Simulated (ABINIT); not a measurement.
An input for ABINIT 10.8.3 (KI (Pm-3m)):

```
acell 3*1.0 Angstrom
rprim 
  4.291196660000 0.000000000000 0.000000000000
  0.000000000000 4.291196660000 0.000000000000
  0.000000000000 0.000000000000 4.291196660000
ntypat 2
znucl 19 53
natom 2
typat 1 2
xred 
  0.000000000000 0.000000000000 0.000000000000
  0.500000000000 0.500000000000 0.500000000000
pp_dirpath "pseudos"
pseudos "K.upf, I.upf"
ecut 32
ngkpt 2 2 2
nshiftk 1
shiftk 0 0 0
kptopt 1
chksymbreak 0
irdden 1
istwfk *1
nband 144
prtvol 0
optdriver 6
gwr_task "HDIAGO"
paral_kgb 0
occopt 1
indata_prefix "in"
outdata_prefix "out"
tmpdata_prefix "tmp"
```

```sh
OMP_NUM_THREADS=1 mpirun -n 4 abinit run.abi > log
```

Q: How long will it take on 4 MPI ranks of Arm Neoverse V1, shared host, and how much memory?

It took 69 s; on shared hardware allow 35 s to 2.3 min. Peak host memory was 4.8 GiB.

[Paths, hosts, dates, memory and timing lines, banners, echoed tables and standing remarks are left out of the program output.]

[Logs are printed without paths, hosts, clocks, repeated set-up lines and the standing remarks that a program may print on its own settings, such as how far it seeks lower states.]

[Runs of the session that timed out or met a known fault of the program may be left out.]

[Hosts, paths, dates, database ids (printed as entryN), source tags and the programs' standing remarks are cut or masked in the printed files.]

[G0W0 gaps are taken among the corrected bands and points alone; a level outside them can change the order at an edge.]

[Where the unnamed code stands beside ABINIT at settings called matched, ABINIT's density can come from a denser mesh and the files from another edition; pairs whose starting gaps differed by over 0.03 eV were left out, so agreement reads better than it is.]
